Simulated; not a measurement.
# Ionisation potential and electron affinity of In2Se3 (layers cut from the bulk crystal)

Wanted: ionisation potential and electron affinity of In2Se3 (layers cut from the bulk crystal) from density functionals and G0W0.

Main program and level: unnamed code; density functionals and G0W0, plane waves, PAW, Coulomb interaction cut off across the vacuum.

Most raw output is cut from this account.

**1. The structure**

The cell holds 5 atoms: 3 Se and 2 In. Its edges and angles: a = 3.964 Å, b = 3.965 Å, c = 36.100 Å, α = 90.0°, β = 90.0°, γ = 120.0°. It derives from In2Se3. Vacuum lies along c.

The structure was relaxed with PBE-D3(BJ). In the band run's own cell and settings the largest force is 0.10 eV/Å. The runs that relaxed it are not among those shown. The default PAW set here is soft_2. Its files were made with PBE. The Coulomb interaction is cut off across the vacuum.

**2. PBE, 6×6×1 mesh**

Levels along a band path, at the cheap level, show where the edges lie and whether the meshes to come will hold them.

This step: DFT, PBE, plane waves, PAW.

The input, input.yaml:

```yaml
crystal:
  lattice:
    - [3.964323945, 0.0008273117, 0.0]
    - [-1.9830464137, 3.4329536581, 0.0]
    - [0.0, 0.0, 36.1]
  atoms:
    - { symbol: Se, position: [0.3359206535, 0.6692659313, 0.4108861016] }
    - { symbol: In, position: [0.669242487, 0.335924984, 0.4484169093] }
    - { symbol: Se, position: [0.002670878, 0.002662688, 0.5] }
    - { symbol: In, position: [0.336099269, 0.669400392, 0.5515830907] }
    - { symbol: Se, position: [0.6694211025, 0.3360594447, 0.5891138984] }
  periodic: [true, true, false]
kpoints:
  mp_grid: { grid: [6, 6, 1] }
  band_path:
    path:
      - [0, 0, 0]
      - [0.5, 0, 0]
      - [0.3333333333333, 0.3333333333333, 0]
      - [0, 0, 0]
    npoints: 10
hamiltonian:
  xc: pbe
scf:
  occupations: { method: fermi_dirac, width: 0.02 }
  n_extra_bands: 5
output:
  eigenvalues: true
  forces: true
  stress: true
  write_density: true
  write_potential: true
  elf: true
  volumetric_format: npy
```

Run with:

```bash
$ dft run input.yaml --threads 3 --pin off --max-ram 92160MiB --backend cuda --events-out ev --progress --plain --runs-dir out --devices 1 --max-vram 13GiB  # rebuilt from the run's record
```

The job ended after 14 s (1 × NVIDIA H100 80GB HBM3 (shared by 6 runs) with 3 threads of AMD EPYC 7R13 (Zen 3), shared host; peak memory 1.2 GiB; 25 s of CPU time).

This step gave:

```
filled bands                    : 37
gap                             : 0.4634 eV
valence top at                  : k = (0.150, 0.000, 0.000)
conduction bottom at            : M
least direct gap                : 0.6886 eV
cell height                     : 36.1 Å
thickness between outer atoms   : 6.434 Å
ionisation potential (top face) : 6.153 eV
electron affinity (top face)    : 5.689 eV
```

The gap is indirect, with the least direct gap 0.23 eV higher.

Table of planar mean of the electrostatic potential energy by height above the sheet's middle:

height above the sheet's middle (Å), planar mean of the electrostatic potential energy (eV) and a bar from the least value:
```
     -7.0        0.0 ##############################
     -6.5        0.0 ##############################
     -6.0        0.0 ##############################
     -5.5        0.0 ##############################
     -5.0       -0.2 ##############################
     -4.5       -0.9 ############################
     -4.0       -4.0 #####################
     -3.5       -7.1 #############
     -3.0       -8.7 ##########
     -2.5      -11.6 ###
     -2.0      -12.8 
     -1.5      -11.3 ###
     -1.0       -7.0 #############
     -0.5       -7.6 ############
      0.0       -7.7 ############
      0.5       -7.6 ############
      1.0       -7.0 #############
      1.5      -11.3 ###
      2.0      -12.8 
      2.5      -11.6 ###
      3.0       -8.7 ##########
      3.5       -7.1 #############
      4.0       -4.0 #####################
      4.5       -0.9 ############################
      5.0       -0.2 ##############################
      5.5        0.0 ##############################
      6.0        0.0 ##############################
      6.5        0.0 ##############################
      7.0        0.0 ##############################
```

**3. r2SCAN, 6×6×1 mesh**

The meta-GGA depends on the orbitals through the kinetic-energy density, which usually opens the gap somewhat.

This step: DFT, r2SCAN, plane waves, PAW.

input.yaml: that of step 2 with these lines changed.

```diff
@@ -16,11 +16,11 @@
     path:
-      - [0, 0, 0]
-      - [0.5, 0, 0]
-      - [0.3333333333333, 0.3333333333333, 0]
-      - [0, 0, 0]
-    npoints: 10
+      - [0.0, 0.0, 0.0]
+      - [0.5, 0.0, 0.0]
+      - [0.3333333333, 0.3333333333, 0.0]
+      - [0.15, 0.0, 0.0]
+    npoints: 1
 hamiltonian:
-  xc: pbe
+  xc: r2scan
 scf:
-  occupations: { method: fermi_dirac, width: 0.02 }
+  occupations: { method: fixed }
   n_extra_bands: 5
```

The job ended after 16 s (1 × NVIDIA H100 80GB HBM3 (shared by 6 runs) with 3 threads; peak memory 1.8 GiB; 29 s of CPU time).

Numbers from this step:

| Item | Value |
| --- | --- |
| gap | 0.7557 eV |
| valence top at | k = (0.150, 0.000, 0.000) |
| conduction bottom at | M |
| least direct gap | 0.9929 eV |
| cell height | 36.1 Å |
| thickness between outer atoms | 6.434 Å |
| ionisation potential (top face) | 6.533 eV |
| electron affinity (top face) | 5.777 eV |

The gap stands +0.29 eV against PBE.

**4. HSE06, 6×6×1 mesh**

The screened hybrid is the usual rung above semilocal functionals: a quarter of exact exchange, cut off beyond a few ångström.

This step: DFT, HSE06, plane waves, PAW.

input.yaml: that of step 3 with these lines changed.

```diff
@@ -22,3 +22,3 @@
 hamiltonian:
-  xc: r2scan
+  xc: hse06
 scf:
@@ -26,9 +26,4 @@
   n_extra_bands: 5
+  convergence: { dr2_threshold: 1.0e-10 }
 output:
   eigenvalues: true
-  forces: true
-  stress: true
-  write_density: true
-  write_potential: true
-  elf: true
-  volumetric_format: npy
```

Run time: 88 s. Hardware: 1 × NVIDIA H100 80GB HBM3 (shared by 6 runs) with 3 threads; peak memory 2.6 GiB.

This step gave:

```
gap                             : 1.058 eV
valence top at                  : k = (0.150, 0.000, 0.000)
conduction bottom at            : M
least direct gap                : 1.310 eV
ionisation potential (top face) : 6.766 eV
electron affinity (top face)    : 5.708 eV
```

The gap stands +0.59 eV against PBE.

**5. G0W0@PBE, 168 bands, 6×6×1 mesh**

Now the one-shot GW correction: screening in the RPA, then the self-energy of the levels asked for.

This step: G0W0 on PBE, plane waves, PAW.

input.yaml: that of step 4 with these lines changed.

```diff
@@ -14,16 +14,11 @@
   mp_grid: { grid: [6, 6, 1] }
-  band_path:
-    path:
-      - [0.0, 0.0, 0.0]
-      - [0.5, 0.0, 0.0]
-      - [0.3333333333, 0.3333333333, 0.0]
-      - [0.15, 0.0, 0.0]
-    npoints: 1
 hamiltonian:
-  xc: hse06
+  xc: pbe
 scf:
   occupations: { method: fixed }
-  n_extra_bands: 5
-  convergence: { dr2_threshold: 1.0e-10 }
-output:
-  eigenvalues: true
+gw:
+  n_empty_bands: 131
+  ecut_chi: 24.0
+  qp_bands: [v2, c2]
+  qp_kpoints: band_edges
+  screening: { model: contour_deformation }
```

Run time: 42 s. Hardware: 1 × NVIDIA H100 80GB HBM3 (shared by 6 runs) with 3 threads; peak memory 1.8 GiB; 62 s of CPU time.

Numbers from this step:

```yaml
bands_summed: 168
plane_waves_in_the_screening_matrix: 143
g0w0_gap_on_the_mesh: 1.055 eV
k_of_the_valence_top: 0, 0.1667, 0
k_of_the_conduction_bottom: -0.5, 0, 0
starting_gap_on_the_mesh: 0.4676 eV
least_direct_g0w0_gap_on_the_computed_points: 1.316 eV
```

The gap on the mesh goes from 0.47 eV to 1.06 eV, a correction of +0.59 eV. The program marks an edge row as in doubt. Between the two edge states, bare exchange in place of the xc potential would open the gap by 4.86 eV, and correlation takes back 4.27 eV.

**6. G0W0@PBE, 408 bands, 6×6×1 mesh**

Another rung: the empty bands reach about as high as the screening cutoff, so the two stay in balance.

input.yaml: that of step 5 with these lines changed.

```diff
@@ -19,4 +19,4 @@
 gw:
-  n_empty_bands: 131
-  ecut_chi: 24.0
+  n_empty_bands: 371
+  ecut_chi: 48.0
   qp_bands: [v2, c2]
```

Wall time 2 min (1 × NVIDIA H100 80GB HBM3 (shared by 6 runs) with 3 threads); peak memory 3 GiB; 3.9 min of CPU time.

Numbers from this step:

| Quantity | Value |
| --- | --- |
| bands summed | 408 |
| plane waves in the screening matrix | 365 |
| G0W0 gap on the mesh | 1.011 eV |
| k of the valence top | 0, 0.1667, 0 |
| k of the conduction bottom | -0.5, 0, 0 |
| starting gap on the mesh | 0.4676 eV |
| least direct G0W0 gap on the computed points | 1.256 eV |

Against the run with 6×6×1 mesh, 131 empty bands, screening to 24 eV, the gap moves by −0.04 eV.

**7. G0W0@PBE, 835 bands, 6×6×1 mesh**

input.yaml: that of step 6 with these lines changed.

```diff
@@ -18,5 +18,6 @@
   occupations: { method: fixed }
+  convergence: { dr2_threshold: 1.0e-10 }
 gw:
-  n_empty_bands: 371
-  ecut_chi: 48.0
+  n_empty_bands: 798
+  ecut_chi: 80.0
   qp_bands: [v2, c2]
```

Run time: 4.3 min. Hardware: 1 × NVIDIA H100 80GB HBM3 (shared by 6 runs) with 3 threads; peak memory 6.3 GiB; 8.1 min of CPU time.

This step gave:

```yaml
bands_summed: 835
plane_waves_in_the_screening_matrix: 767
g0w0_gap_on_the_mesh: 1.038 eV
k_of_the_valence_top: 0, 0.1667, 0
k_of_the_conduction_bottom: -0.5, 0, 0
starting_gap_on_the_mesh: 0.4677 eV
least_direct_g0w0_gap_on_the_computed_points: 1.274 eV
```

Against the run with 6×6×1 mesh, 371 empty bands, screening to 48 eV, the gap moves by +0.03 eV.

**8. Edges on one scale**

Energies in eV below the vacuum level of the top face. Times are wall times on 1 × NVIDIA H100 80GB HBM3 (shared by 6 runs) with 3 threads of AMD EPYC 7R13 (Zen 3), shared host, good to a factor of about two.

```
              level   mesh  ionisation potential  electron affinity  difference     time
                PBE  6×6×1                  6.15               5.69        0.46     14 s
             r2SCAN  6×6×1                  6.53               5.78        0.76     16 s
              HSE06  6×6×1                  6.77               5.71        1.06     88 s
G0W0@PBE, 168 bands  6×6×1                  6.09               5.04        1.06     42 s
G0W0@PBE, 408 bands  6×6×1                  6.35               5.34        1.01    2 min
G0W0@PBE, 835 bands  6×6×1                  6.56               5.52        1.04  4.3 min
```

**9. Results**

```
PBE                                           : IP 6.15 eV, EA 5.69 eV
r2SCAN                                        : IP 6.53 eV, EA 5.78 eV
HSE06                                         : IP 6.77 eV, EA 5.71 eV
G0W0@PBE, 835 bands (short of the band limit) : IP 6.56 eV, EA 5.52 eV
estimated G0W0 limit                          : IP 6.76 eV, EA 5.70 eV
known limits                                  : not at the basis limit; coarse mesh for a sheet; no spin-orbit coupling
```

What this shows: From 168 to 835 bands the ionisation potential grows by +0.47 eV while the gap changes by −0.02 eV. A line in one over the bands estimates limits of 6.76 eV and 5.70 eV; the pair below gives 6.53 eV for the first, so the estimate is still climbing and is likely low. Against PBE, G0W0 at that limit moves the valence edge by −0.61 eV and the conduction edge by −0.01 eV. Absolute G0W0 levels, the valence edge above all, usually converge more slowly with bands than the gap, and all values hold for this one mesh. The mesh in the plane is coarse for a sheet; gap and any exciton binding can still move on denser ones. The many-body steps are scalar-relativistic: spin-orbit coupling is not in them. The program marks a band-edge row as in doubt, so the gap is less sure than its digits.

[Paths, hosts, dates, memory and timing lines, banners, echoed tables and standing remarks are left out of the program output.]

[Logs are printed without paths, hosts, clocks, repeated set-up lines and the standing remarks that a program may print on its own settings, such as how far it seeks lower states.]

[Runs of the session that timed out or met a known fault of the program may be left out.]

[Cells called generated may have been cut or substituted from an entry of the Crystallography Open Database or the Materials Project.]

[Hosts, paths, dates, database ids (printed as entryN), source tags and the programs' standing remarks are cut or masked in the printed files.]
